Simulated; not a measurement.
# Collinear magnetic orders of YbMn2Sb2, part 2 of 2

Wanted: the moments of YbMn2Sb2 and the energy of each order that was tried.

Plane-wave spin-polarised DFT; first run at PBE with U = 6 eV on Yb f; each input names its own settings.

So far, largest site moment (μB): step 2 (run 1 (ferro +++)) 3.78; step 5 (run 4 (antiferro q=(0,0,1/2) +−−++−)) 3.84; step 6 (order 5, typed as antiferro q=(0,1/2,0) +−−++−) 3.84; step 7 (run 6 (antiferro q=(0,0,1/2) +−+−+−)) 3.76; step 8 (start 7: antiferro q=(0,0,1/2) +−+−−+) 3.84.

In doubt: couplings from runs with rigid moments are approximate, which bears on exchange couplings and what follows from them.

## Step 9: Order 8, typed as antiferro q=(0,1/2,1/2) +−+−+−

The same order again, its shells started from the orbital state of the lowest run.

Input file input.yaml:

```yaml
crystal:
  lattice:
    - [4.522, 0.0, 0.0]
    - [-4.522, 7.8323337518, 0.0]
    - [-2.261, 3.9161668759, 7.439]
  atoms:
    - { symbol: Yb, position: [0.0, 0.0, 0.0], spin: 1.0 }
    - { symbol: Yb, position: [0.0, 0.5, 0.0], spin: -1.0 }
    - { symbol: Mn, position: [0.3333333333, 0.0233333333, 0.62], spin: 3.5 }
    - { symbol: Mn, position: [0.3333333333, 0.5233333333, 0.62], spin: -3.5 }
    - { symbol: Mn, position: [0.6666666667, 0.9766666666, 0.38], spin: 3.5 }
    - { symbol: Mn, position: [0.6666666667, 0.4766666666, 0.38], spin: -3.5 }
    - { symbol: Sb, position: [0.3333333333, 0.2033333333, 0.26] }
    - { symbol: Sb, position: [0.3333333333, 0.7033333333, 0.26] }
    - { symbol: Sb, position: [0.6666666667, 0.7966666666, 0.74] }
    - { symbol: Sb, position: [0.6666666667, 0.2966666666, 0.74] }
magnetization:
  spin_polarized: true
kpoints:
  mp_grid: { grid: [9, 9, 9] }
hamiltonian:
  xc: pbe
  hubbard:
    occupation_matrices:
      a0_more:
        matrix:
          - [0.9978, 0.0, 0.0, 0.0, 0.0, 0.0, 0.0003]
          - [0.0, 0.9977, 0.0, 0.0, -0.0008, 0.0, 0.0]
          - [0.0, 0.0, 0.9977, -0.0008, 0.0, 0.0, 0.0]
          - [0.0, 0.0, -0.0008, 0.9962, 0.0, 0.0, 0.0]
          - [0.0, -0.0008, 0.0, 0.0, 0.9962, 0.0, 0.0]
          - [0.0, 0.0, 0.0, 0.0, 0.0, 0.998, 0.0]
          - [0.0003, 0.0, 0.0, 0.0, 0.0, 0.0, 0.9975]
      a0_less:
        matrix:
          - [0.9978, 0.0, 0.0, 0.0, 0.0, 0.0, 0.0005]
          - [0.0, 0.9975, 0.0, 0.0, 0.0002, 0.0, 0.0]
          - [0.0, 0.0, 0.9975, 0.0002, 0.0, 0.0, 0.0]
          - [0.0, 0.0, 0.0002, 0.9963, 0.0, 0.0, 0.0]
          - [0.0, 0.0002, 0.0, 0.0, 0.9963, 0.0, 0.0]
          - [0.0, 0.0, 0.0, 0.0, 0.0, 0.998, 0.0]
          - [0.0005, 0.0, 0.0, 0.0, 0.0, 0.0, 0.9969]
    sites:
      - { site: 0, l: f, u_eff: 6.0, starting_ns: [{ spin: up, occupation_matrix: a0_more }, { spin: down, occupation_matrix: a0_less }] }
      - { site: 1, l: f, u_eff: 6.0, starting_ns: [{ spin: up, occupation_matrix: a0_less }, { spin: down, occupation_matrix: a0_more }] }
scf:
  occupations: { method: fermi_dirac, width: 0.15 }
  lower_state_search: "off"
checkpoint:
  write: ground.run
  compress: false
  write_wavefunctions: false
  write_every: 100000
```

The run is started by

```sh
$ dft run input.yaml --threads 4 --pin off --max-ram 8192MiB --backend cpu --events-out ev --progress --plain --runs-dir out
```

Wall time 4.7 min (4 threads of Arm Neoverse V1, shared host); peak memory 6.9 GiB.

The run was cut off at the time limit after its SCF loop had closed; no result of it is taken.

## Step 10: Run 9 (ferro +++)

The same order again, its shells started from the orbital state of the lowest run.

Input file input.yaml:

```yaml
crystal:
  lattice:
    - [4.522, 0.0, 0.0]
    - [-2.261, 3.9161668759, 0.0]
    - [0.0, 0.0, 7.439]
  atoms:
    - { symbol: Yb, position: [0.0, 0.0, 0.0], spin: 1.0 }
    - { symbol: Mn, position: [0.3333333333, 0.6666666667, 0.62], spin: 3.5 }
    - { symbol: Mn, position: [0.6666666667, 0.3333333333, 0.38], spin: 3.5 }
    - { symbol: Sb, position: [0.3333333333, 0.6666666667, 0.26] }
    - { symbol: Sb, position: [0.6666666667, 0.3333333333, 0.74] }
magnetization:
  spin_polarized: true
kpoints:
  mp_grid: { grid: [10, 10, 6] }
hamiltonian:
  xc: pbe
  hubbard:
    occupation_matrices:
      a0_more:
        matrix:
          - [0.9978, 0.0, 0.0, 0.0, 0.0, 0.0, 0.0003]
          - [0.0, 0.9977, 0.0, 0.0, -0.0008, 0.0, 0.0]
          - [0.0, 0.0, 0.9977, -0.0008, 0.0, 0.0, 0.0]
          - [0.0, 0.0, -0.0008, 0.9962, 0.0, 0.0, 0.0]
          - [0.0, -0.0008, 0.0, 0.0, 0.9962, 0.0, 0.0]
          - [0.0, 0.0, 0.0, 0.0, 0.0, 0.998, 0.0]
          - [0.0003, 0.0, 0.0, 0.0, 0.0, 0.0, 0.9975]
      a0_less:
        matrix:
          - [0.9978, 0.0, 0.0, 0.0, 0.0, 0.0, 0.0005]
          - [0.0, 0.9975, 0.0, 0.0, 0.0002, 0.0, 0.0]
          - [0.0, 0.0, 0.9975, 0.0002, 0.0, 0.0, 0.0]
          - [0.0, 0.0, 0.0002, 0.9963, 0.0, 0.0, 0.0]
          - [0.0, 0.0002, 0.0, 0.0, 0.9963, 0.0, 0.0]
          - [0.0, 0.0, 0.0, 0.0, 0.0, 0.998, 0.0]
          - [0.0005, 0.0, 0.0, 0.0, 0.0, 0.0, 0.9969]
    sites:
      - { site: 0, l: f, u_eff: 6.0, starting_ns: [{ spin: up, occupation_matrix: a0_more }, { spin: down, occupation_matrix: a0_less }] }
scf:
  occupations: { method: fermi_dirac, width: 0.15 }
  lower_state_search: "off"
checkpoint:
  write: ground.run
  compress: false
  write_wavefunctions: false
  write_every: 100000
```

Run time: 49 s. Hardware: 4 threads; peak memory 1.2 GiB; 3.1 min of CPU time.

The run ends ferromagnetic, with moments up to 3.78 μB; some typed moments fell under 0.15 μB.

It ends on the same state as the earlier run of this order.

## Step 11: Ranking

Lowest of the starts tried; no proof of the ground state; magnetic atoms are those with over 0.25 μB in the lowest state with moments; «order kept» is no where a typed moment turned over or fell under 0.15 μB. Ranking, by row:

```
                   typed order        final state  order kept  energy over the lowest (meV an atom)  energy (meV a magnetic atom)  largest moment (μB)  net moment (μB a cell)  atoms
  antiferro q=(0,0,1/2) +--++-  antiferromagnetic          no                                     0                             0                3.842                       0     10
  antiferro q=(0,0,1/2) +-+--+  antiferromagnetic          no                                     0                             0                3.842                       0     10
  antiferro q=(0,1/2,0) +--++-  antiferromagnetic          no                                  13.9                         34.74                3.843                       0     10
antiferro q=(0,1/2,1/2) +-+-+-  antiferromagnetic          no                                 39.12                          97.8                 3.82                       0     10
  antiferro q=(0,0,1/2) +-+-+-  antiferromagnetic          no                                 83.93                         209.8                3.763                       0     10
                     ferro +++      ferromagnetic          no                                 95.24                         238.1                3.782                    8.21      5
```

## Step 12: Results

| Quantity | Value |
| --- | --- |
| lowest state found | antiferromagnetic (typed antiferro q=(0,0,1/2) +−−++−) |
| largest site moment in that state | 3.84 μB |
| net moment a cell in that state | 0 μB |
| next state | antiferromagnetic, 34.7 meV a magnetic atom higher |

In words: Of the runs that finished, the antiferromagnetic state from the start «antiferro q=(0,0,1/2) +−−++−» lies lowest, with moments up to 3.84 μB, 35 meV a magnetic atom below the next, another antiferromagnetic state. A coupling run on the lowest state with moments reads a negative rotation (-53 meV a cell at q = (0.00, 0.00, 0.00) of its cell, a point of a coarse mesh), so another order, collinear or not, may lie lower; for orders in the ranking the self-consistent energies outweigh this reading.

**Limits.** The k meshes of the cells are not all equivalent, which blurs small differences. Only free energies at a smearing of 0.15 eV are compared; with states at the Fermi level the differences shift at zero width. Only 5 distinct collinear end states were compared; further patterns, canted and longer-period orders are not in the ranking. Computed site moments are spin alone, inside a sphere; measured ones hold the orbital part as well. The cell is a database entry; whether it is the phase that this substance takes at low temperature was not checked, so the results belong to this structure alone. The program's own search for lower states was off in the run that this rests on. Compounds of Ce, Sm and Yb can be of mixed valence; a U then imposes a local moment that the real crystal need not have.

Comparison with the measured values:

| quantity | measured | PBE with U = 6 eV on Yb f |
| --- | --- | --- |
| moment (Mn) (μB) | 3.6 | 3.84 (+6.7 %) |

Measured values from arxiv:1606.03969 (2016).

Verdict: The moment is off by +6.7 %. No cell relaxation is part of this session.

[Logs and program files are shortened in this print: banners, set-up blocks, solver, clock and traceback lines can be left out without a mark of their own.]

[Logs are printed without paths, hosts, clocks, repeated set-up lines and the standing remarks that a program may print on its own settings, such as how far it seeks lower states.]

[Hosts, paths, dates, database ids (printed as entryN), source tags and the programs' standing remarks are cut or masked in the printed files.]

[Where a cell is said to come from a database of computed structures, the database is the Materials Project.]
